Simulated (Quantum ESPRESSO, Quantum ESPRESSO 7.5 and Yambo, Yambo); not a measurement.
# Quasiparticle gap of BP (P6_3mc) in Yambo

Aim: the G0W0 gap of BP (P6_3mc) on LDA, step by step.

Main program and level: Quantum ESPRESSO 7.5 and Yambo 5.3.0; LDA and many-body steps on it, plane waves.

## 1. Starting point

Symmetry: P6_3mc, No. 186, hexagonal system. Conventional cell: a = 3.188 Å, b = 3.188 Å, c = 5.290 Å, α = 90.00°, β = 90.00°, γ = 120.00°. Nearest to B lie 4 P at 1.96 to 1.98 Å. Nearest to P lie 4 B at 1.96 to 1.98 Å. Farther neighbours are not listed.

The cell and positions are those that the Materials Project relaxed with its own functionals (PBE, PBE+U or r2SCAN), kept fixed. This is not the form that BP usually takes at ambient conditions.

## 2. Ground state

This step: Quantum ESPRESSO 7.5; DFT, LDA, plane waves, norm-conserving pseudopotentials.

The ground-state density comes first.

Input file pw.in:

```
&control
  calculation = 'scf'
  prefix = 'x'
  outdir = 'o'
  pseudo_dir = 'pseudo'
/
&system
  ibrav = 0
  nat = 4
  ntyp = 2
  ecutwfc = 68.0
  nbnd = 14
  force_symmorphic = .true.
/
&electrons
  conv_thr = 1e-10
  electron_maxstep = 80
  mixing_beta = 0.5
/
ATOMIC_SPECIES
  B 10.81 B.upf
  P 30.974 P.upf
CELL_PARAMETERS angstrom
  3.1883156361 0.0000000000 0.0000000000
  -1.5941578181 2.7611623362 0.0000000000
  0.0000000000 0.0000000000 5.2900735300
ATOMIC_POSITIONS crystal
  B 0.6666666667 0.3333333333 0.5004073400
  B 0.3333333333 0.6666666667 0.0004073400
  P 0.6666666667 0.3333333333 0.8745926600
  P 0.3333333333 0.6666666667 0.3745926600
K_POINTS automatic
  6 6 4 0 0 0
```

Launch:

```sh
> OMP_NUM_THREADS=1 mpirun -n 4 pw.x -nk 4 -in pw.in > pw.out
```

Output:

```text
Program PWSCF v.7.5 starts

     This program is part of the open-source Quantum ESPRESSO suite
     for quantum simulation of materials; please cite
         "P. Giannozzi et al., J. Phys.:Condens. Matter 21 395502 (2009);
         "P. Giannozzi et al., J. Phys.:Condens. Matter 29 465901 (2017);
         "P. Giannozzi et al., J. Chem. Phys. 152 154105 (2020);
     in publications or presentations arising from this work. More details at
     Message from routine setup:
     using ibrav=0 with symmetry is DISCOURAGED, use correct ibrav instead

     G-vector sticks info

     bravais-lattice index     =            0
     lattice parameter (alat)  =       6.0250  a.u.
     unit-cell volume          =     314.2762 (a.u.)^3
     number of atoms/cell      =            4
     number of atomic types    =            2
     number of electrons       =        16.00
     number of Kohn-Sham states=           14
     kinetic-energy cutoff     =      68.0000  Ry
     charge density cutoff     =     272.0000  Ry
     scf convergence threshold =      1.0E-10
     mixing beta               =       0.5000
     number of iterations used =            8  plain     mixing
     Exchange-correlation= SLA  PW   NOGX NOGC
                           (   1   4   0   0   0   0   0)

     celldm(1)=   6.025043  celldm(2)=   0.000000  celldm(3)=   0.000000
     celldm(4)=   0.000000  celldm(5)=   0.000000  celldm(6)=   0.000000

     crystal axes: (cart. coord. in units of alat)
               a(1) = (   1.000000   0.000000   0.000000 )
               a(2) = (  -0.500000   0.866025   0.000000 )
               a(3) = (   0.000000   0.000000   1.659206 )

     reciprocal axes: (cart. coord. in units 2 pi/alat)
               b(1) = (  1.000000  0.577350 -0.000000 )
               b(2) = (  0.000000  1.154701  0.000000 )
               b(3) = (  0.000000 -0.000000  0.602698 )
     Pseudo is Norm-conserving + core correction, Zval =  3.0
     Generated using ONCVPSP code by D. R. Hamann
     Using radial grid of 1498 points,  4 beta functions with:
     Pseudo is Norm-conserving + core correction, Zval =  5.0
     Generated using ONCVPSP code by D. R. Hamann
     Using radial grid of 1298 points,  6 beta functions with:
     B                 3.00    10.81000     B ( 1.00)
     P                 5.00    30.97400     P ( 1.00)

      6 Sym. Ops. (no inversion) found

   Cartesian axes

     site n.     atom                  positions (alat units)
         1        B      tau(   1) = (   0.5000000   0.2886751   0.8302790  )
         2        B      tau(   2) = (  -0.0000000   0.5773503   0.0006759  )
         3        P      tau(   3) = (   0.5000000   0.2886751   1.4511297  )
         4        P      tau(   4) = (  -0.0000000   0.5773503   0.6215265  )

     number of k points=    24
                       cart. coord. in units 2pi/alat
        k(    1) = (   0.0000000   0.0000000   0.0000000), wk =   0.0138889
        k(    2) = (   0.0000000   0.0000000   0.1506744), wk =   0.0277778
        k(    3) = (   0.0000000   0.0000000  -0.3013489), wk =   0.0138889
        k(    4) = (   0.0000000   0.1924501   0.0000000), wk =   0.0833333
        k(    5) = (   0.0000000   0.1924501   0.1506744), wk =   0.0833333
        k(    6) = (   0.0000000   0.1924501  -0.3013489), wk =   0.0833333
        k(    7) = (   0.0000000   0.3849002   0.0000000), wk =   0.0833333
        k(    8) = (   0.0000000   0.3849002   0.1506744), wk =   0.0833333
        k(    9) = (   0.0000000   0.3849002  -0.3013489), wk =   0.0833333
        k(   10) = (   0.0000000  -0.5773503   0.0000000), wk =   0.0416667
     [... 12 further rows ...]
        k(   23) = (   0.0000000  -0.3849002   0.1506744), wk =   0.0833333
        k(   24) = (  -0.1666667  -0.4811252   0.1506744), wk =   0.1666667

     Dense  grid:    23789 G-vectors     FFT dimensions: (  32,  32,  54)

     Initial potential from superposition of free atoms

     starting charge      15.9993, renormalised to      16.0000
     Starting wfcs are   16 randomized atomic wfcs

     per-process dynamical memory:    21.0 Mb

     Self-consistent Calculation

     iteration #  1     ecut=    68.00 Ry     beta= 0.50

     total energy              =     -39.73184849 Ry
     estimated scf accuracy    <       0.32552013 Ry

     iteration #  2     ecut=    68.00 Ry     beta= 0.50

     total energy              =     -39.77524112 Ry
     estimated scf accuracy    <       0.02159980 Ry

     iteration #  3     ecut=    68.00 Ry     beta= 0.50

     total energy              =     -39.77739310 Ry
     estimated scf accuracy    <       0.00336253 Ry

     iteration #  4     ecut=    68.00 Ry     beta= 0.50

     total energy              =     -39.77772502 Ry
     estimated scf accuracy    <       0.00009988 Ry

     iteration #  5     ecut=    68.00 Ry     beta= 0.50

     total energy              =     -39.77775498 Ry
     estimated scf accuracy    <       0.00003093 Ry

     iteration #  6     ecut=    68.00 Ry     beta= 0.50

     total energy              =     -39.77775956 Ry
     estimated scf accuracy    <       0.00000021 Ry

     iteration #  7     ecut=    68.00 Ry     beta= 0.50

     total energy              =     -39.77775989 Ry
     estimated scf accuracy    <       0.00000004 Ry

     iteration #  8     ecut=    68.00 Ry     beta= 0.50

     total energy              =     -39.77775990 Ry
     estimated scf accuracy    <          2.7E-09 Ry

     iteration #  9     ecut=    68.00 Ry     beta= 0.50

     total energy              =     -39.77775990 Ry
     estimated scf accuracy    <          2.0E-10 Ry

     iteration # 10     ecut=    68.00 Ry     beta= 0.50

     End of self-consistent calculation

          k = 0.0000 0.0000 0.0000 (  2973 PWs)   bands (ev):

    -6.3716  -3.1297   0.0232   7.2660   7.2660   8.9369   9.3734   9.3734
    12.1030  12.1030  12.5480  12.5828  15.1153  15.1153

          k = 0.0000 0.0000 0.1507 (  2954 PWs)   bands (ev):

    -6.0960  -4.0548   1.4526   7.1086   7.4834   7.4834   8.9042   8.9042
    12.5566  12.5566  12.7187  13.1033  14.5621  14.5621

          k = 0.0000 0.0000-0.3013 (  2966 PWs)   bands (ev):

    -5.2880  -5.2880   4.1447   4.1447   8.0912   8.0912   8.0913   8.0913
    13.0400  13.0400  13.5058  13.5058  13.5058  13.5058

          k = 0.0000 0.1925 0.0000 (  2964 PWs)   bands (ev):

     [... further k-points ...]

     highest occupied, lowest unoccupied level (ev):     9.3734   10.2985

!    total energy              =     -39.77775990 Ry
     estimated scf accuracy    <          7.2E-11 Ry

     The total energy is the sum of the following terms:
     one-electron contribution =      12.92012064 Ry
     hartree contribution      =       2.55772572 Ry
     xc contribution           =     -13.29285616 Ry
     ewald contribution        =     -41.96275010 Ry

     convergence has been achieved in  10 iterations

     XML data file, charge density, pseudopotentials, collected wavefunctions

=------------------------------------------------------------------------------=
   JOB DONE.
=------------------------------------------------------------------------------=
```

The job ended after 4.3 s (4 MPI ranks of Arm Neoverse V1, shared host; peak memory 0.23 GiB; 17 s of CPU time).

Numbers from this step:

| Property | Result |
| --- | --- |
| total energy | -541.2040 eV |
| gap | 0.9250 eV |
| k of the valence top | 0, 0, 0 |
| k of the conduction bottom | 0.3333, 0.3333, 0 |
| least direct gap | 2.730 eV |

The gap is indirect, with the least direct gap 1.80 eV higher.

## 3. Bands along the symmetry lines

Levels along a band path, at the cheap level, show where the edges lie and whether the meshes to come will hold them.

Input file pw.in:

```
&control
  calculation = 'bands'
  prefix = 'x'
  outdir = 'o'
  pseudo_dir = 'pseudo'
/
&system
  ibrav = 0
  nat = 4
  ntyp = 2
  ecutwfc = 68.0
  nbnd = 14
  force_symmorphic = .true.
/
&electrons
  conv_thr = 1e-9
  electron_maxstep = 80
  diago_full_acc = .true.
  diago_thr_init = 5e-6
/
ATOMIC_SPECIES
  B 10.81 B.upf
  P 30.974 P.upf
CELL_PARAMETERS angstrom
  3.1883156361 0.0000000000 0.0000000000
  -1.5941578181 2.7611623362 0.0000000000
  0.0000000000 0.0000000000 5.2900735300
ATOMIC_POSITIONS crystal
  B 0.6666666667 0.3333333333 0.5004073400
  B 0.3333333333 0.6666666667 0.0004073400
  P 0.6666666667 0.3333333333 0.8745926600
  P 0.3333333333 0.6666666667 0.3745926600
K_POINTS crystal
  75
  0.00000000 0.00000000 0.00000000 1
  0.06250000 0.00000000 0.00000000 1
  0.12500000 0.00000000 0.00000000 1
  0.18750000 0.00000000 0.00000000 1
  0.25000000 0.00000000 0.00000000 1
  0.31250000 0.00000000 0.00000000 1
  0.37500000 0.00000000 0.00000000 1
  0.43750000 0.00000000 0.00000000 1
  0.50000000 0.00000000 0.00000000 1
  0.47916667 0.04166667 0.00000000 1
  0.45833333 0.08333333 0.00000000 1
  0.43750000 0.12500000 0.00000000 1
  0.41666666 0.16666666 0.00000000 1
  0.39583333 0.20833333 0.00000000 1
  0.37500000 0.25000000 0.00000000 1
  0.35416666 0.29166666 0.00000000 1
  0.33333333 0.33333333 0.00000000 1
  0.29166666 0.29166666 0.00000000 1
  0.25000000 0.25000000 0.00000000 1
  0.20833333 0.20833333 0.00000000 1
  0.16666666 0.16666666 0.00000000 1
  0.12500000 0.12500000 0.00000000 1
  0.08333333 0.08333333 0.00000000 1
  0.04166667 0.04166667 0.00000000 1
  0.00000000 0.00000000 0.00000000 1
  0.00000000 0.00000000 0.06250000 1
  0.00000000 0.00000000 0.12500000 1
  0.00000000 0.00000000 0.18750000 1
  0.00000000 0.00000000 0.25000000 1
  0.00000000 0.00000000 0.31250000 1
  0.00000000 0.00000000 0.37500000 1
  0.00000000 0.00000000 0.43750000 1
  0.00000000 0.00000000 0.50000000 1
  0.06250000 0.00000000 0.50000000 1
  0.12500000 0.00000000 0.50000000 1
  0.18750000 0.00000000 0.50000000 1
  0.25000000 0.00000000 0.50000000 1
  0.31250000 0.00000000 0.50000000 1
  0.37500000 0.00000000 0.50000000 1
  0.43750000 0.00000000 0.50000000 1
  0.50000000 0.00000000 0.50000000 1
  0.47916667 0.04166667 0.50000000 1
  0.45833333 0.08333333 0.50000000 1
  0.43750000 0.12500000 0.50000000 1
  0.41666666 0.16666666 0.50000000 1
  0.39583333 0.20833333 0.50000000 1
  0.37500000 0.25000000 0.50000000 1
  0.35416666 0.29166666 0.50000000 1
  0.33333333 0.33333333 0.50000000 1
  0.29166666 0.29166666 0.50000000 1
  0.25000000 0.25000000 0.50000000 1
  0.20833333 0.20833333 0.50000000 1
  0.16666666 0.16666666 0.50000000 1
  0.12500000 0.12500000 0.50000000 1
  0.08333333 0.08333333 0.50000000 1
  0.04166667 0.04166667 0.50000000 1
  0.00000000 0.00000000 0.50000000 1
  0.50000000 0.00000000 0.50000000 1
  0.50000000 0.00000000 0.43750000 1
  0.50000000 0.00000000 0.37500000 1
  0.50000000 0.00000000 0.31250000 1
  0.50000000 0.00000000 0.25000000 1
  0.50000000 0.00000000 0.18750000 1
  0.50000000 0.00000000 0.12500000 1
  0.50000000 0.00000000 0.06250000 1
  0.50000000 -0.00000000 0.00000000 1
  0.33333333 0.33333333 0.50000000 1
  0.33333333 0.33333333 0.43750000 1
  0.33333333 0.33333333 0.37500000 1
  0.33333333 0.33333333 0.31250000 1
  0.33333333 0.33333333 0.25000000 1
  0.33333333 0.33333333 0.18750000 1
  0.33333333 0.33333333 0.12500000 1
  0.33333333 0.33333333 0.06250000 1
  0.33333333 0.33333333 0.00000000 1
```

Output:

```text
[banner, memory and clock lines left out]
Program PWSCF v.7.5 starts

     Atomic positions and unit cell read from directory:
     o/x.save/

     Message from routine setup:
     using ibrav=0 with symmetry is DISCOURAGED, use correct ibrav instead

     G-vector sticks info

     bravais-lattice index     =            0
     lattice parameter (alat)  =       6.0250  a.u.
     unit-cell volume          =     314.2762 (a.u.)^3
     number of atoms/cell      =            4
     number of atomic types    =            2
     number of electrons       =        16.00
     number of Kohn-Sham states=           14
     kinetic-energy cutoff     =      68.0000  Ry
     charge density cutoff     =     272.0000  Ry
     Exchange-correlation= SLA  PW   NOGX NOGC
                           (   1   4   0   0   0   0   0)

     celldm(1)=   6.025043  celldm(2)=   0.000000  celldm(3)=   0.000000
     celldm(4)=   0.000000  celldm(5)=   0.000000  celldm(6)=   0.000000

     crystal axes: (cart. coord. in units of alat)
               a(1) = (   1.000000   0.000000   0.000000 )
               a(2) = (  -0.500000   0.866025   0.000000 )
               a(3) = (   0.000000   0.000000   1.659206 )

     reciprocal axes: (cart. coord. in units 2 pi/alat)
               b(1) = (  1.000000  0.577350 -0.000000 )
               b(2) = (  0.000000  1.154701  0.000000 )
               b(3) = (  0.000000 -0.000000  0.602698 )
     Pseudo is Norm-conserving + core correction, Zval =  3.0
     Generated using ONCVPSP code by D. R. Hamann
     Using radial grid of 1498 points,  4 beta functions with:
     Pseudo is Norm-conserving + core correction, Zval =  5.0
     Generated using ONCVPSP code by D. R. Hamann
     Using radial grid of 1298 points,  6 beta functions with:
     B                 3.00    10.81000     B ( 1.00)
     P                 5.00    30.97400     P ( 1.00)

      6 Sym. Ops. (no inversion) found

   Cartesian axes

     site n.     atom                  positions (alat units)
         1        B      tau(   1) = (   0.5000000   0.2886751   0.8302790  )
         2        B      tau(   2) = (  -0.0000000   0.5773503   0.0006759  )
         3        P      tau(   3) = (   0.5000000   0.2886751   1.4511297  )
         4        P      tau(   4) = (  -0.0000000   0.5773503   0.6215265  )

     number of k points=    75
                       cart. coord. in units 2pi/alat
        k(    1) = (   0.0000000   0.0000000   0.0000000), wk =   0.0266667
        k(    2) = (   0.0625000   0.0360844   0.0000000), wk =   0.0266667
        k(    3) = (   0.1250000   0.0721688   0.0000000), wk =   0.0266667
[...]
[... 63 further rows ...]
        k(   74) = (   0.3333333   0.5773503   0.0376686), wk =   0.0266667
        k(   75) = (   0.3333333   0.5773503   0.0000000), wk =   0.0266667

     Dense  grid:    23789 G-vectors     FFT dimensions: (  32,  32,  54)

     The potential is recalculated from file :
     o/x.save/charge-density

     Starting wfcs are   16 randomized atomic wfcs

     Band Structure Calculation

     End of band structure calculation

          k = 0.0000 0.0000 0.0000 (  2973 PWs)   bands (ev):

    -6.3716  -3.1297   0.0232   7.2660   7.2660   8.9370   9.3735   9.3735
    12.1030  12.1030  12.5480  12.5828  15.1153  15.1154

          k = 0.0625 0.0361 0.0000 (  2979 PWs)   bands (ev):

    -6.3082  -3.0711   0.0784   6.8283   7.1203   8.8392   9.0272   9.2484
    12.0419  12.3014  12.6526  12.9523  15.1196  15.3524

          k = 0.1250 0.0722 0.0000 (  2965 PWs)   bands (ev):

    -6.1189  -2.8971   0.2415   5.8073   6.7598   8.1590   8.5597   8.9296
    11.8171  12.7922  12.8759  13.8616  15.0503  15.9951

[...]
k = 0.3333 0.5774 0.0377 (  2979 PWs)   bands (ev):

    -2.0164  -2.0164   1.8633   1.9973   1.9973   4.4515   4.4515   4.5117
    10.3825  16.2558  16.2558  16.9546  17.3089  17.3089

          k = 0.3333 0.5774 0.0000 (  2982 PWs)   bands (ev):

    -2.0257  -2.0257   1.8465   2.0747   2.0747   4.3503   4.3503   4.5601
    10.2985  16.6458  16.6458  16.9635  17.2969  17.2970

     XML data file, pseudopotentials, collected wavefunctions
```

Run time: 4.9 s. Hardware: 4 MPI ranks; peak memory 0.21 GiB; 19 s of CPU time.

Numbers from this step:

| Item | Value |
| --- | --- |
| gap | 0.9250 eV |
| k of the valence top | 0, 0, 0 |
| k of the conduction bottom | 0.3333, 0.3333, 0 |
| least direct gap | 2.729 eV |

The gap is 0.925 eV, as in the run before at this level.

Electronic bands along the path, in eV, zero at the top of the highest filled band; v1 is the highest filled band, c1 the lowest empty one:

```tsv
point	v4	v3	v2	v1	c1	c2	c3	c4
Γ	-2.11	-0.44	0.00	0.00	2.73	2.73	3.17	3.21
halfway	-3.52	-3.48	-1.87	-1.25	1.88	3.98	4.36	5.23
M	-6.41	-4.34	-4.25	-2.06	1.13	3.70	4.45	4.66
halfway	-6.44	-5.60	-4.34	-3.50	1.90	3.56	6.00	6.71
K	-7.30	-5.02	-5.02	-4.81	0.93	7.27	7.27	7.59
halfway	-4.80	-3.82	-2.25	-2.10	3.06	3.73	4.53	5.26
Γ	-2.11	-0.44	0.00	0.00	2.73	2.73	3.17	3.21
halfway	-1.89	-1.89	-0.47	-0.47	3.18	3.18	3.35	3.73
A	-1.28	-1.28	-1.28	-1.28	3.67	3.67	4.13	4.13
halfway	-4.04	-4.04	-2.60	-2.60	2.58	2.58	5.24	5.24
L	-3.44	-3.44	-3.32	-3.32	2.12	2.12	2.67	2.67
halfway	-5.17	-5.17	-3.02	-3.02	2.82	2.82	4.35	4.35
H	-6.50	-6.50	-2.85	-2.85	3.13	3.13	4.78	4.78
halfway	-3.97	-3.97	-3.63	-3.63	3.77	3.77	4.96	4.96
A	-1.28	-1.28	-1.28	-1.28	3.67	3.67	4.13	4.13
jump to L	-3.44	-3.44	-3.32	-3.32	2.12	2.12	2.67	2.67
halfway	-5.13	-4.11	-3.36	-2.56	1.40	2.55	3.57	5.18
M	-6.41	-4.34	-4.25	-2.06	1.13	3.70	4.45	4.66
jump to H	-6.50	-6.50	-2.85	-2.85	3.13	3.13	4.78	4.78
halfway	-7.26	-5.45	-3.90	-3.90	2.12	4.71	4.71	7.23
K	-7.30	-5.02	-5.02	-4.81	0.93	7.27	7.27	7.59
```

(Part 1 of 3 ends here.)

[Paths, hosts, dates, memory and timing lines, banners, echoed tables and standing remarks are left out of the program output.]

[Logs are printed without paths, hosts, clocks, repeated set-up lines and the standing remarks that a program may print on its own settings, such as how far it seeks lower states.]

[Runs of the session that timed out or met a known fault of the program may be left out.]

[Hosts, paths, dates, database ids (printed as entryN), source tags and the programs' standing remarks are cut or masked in the printed files.]
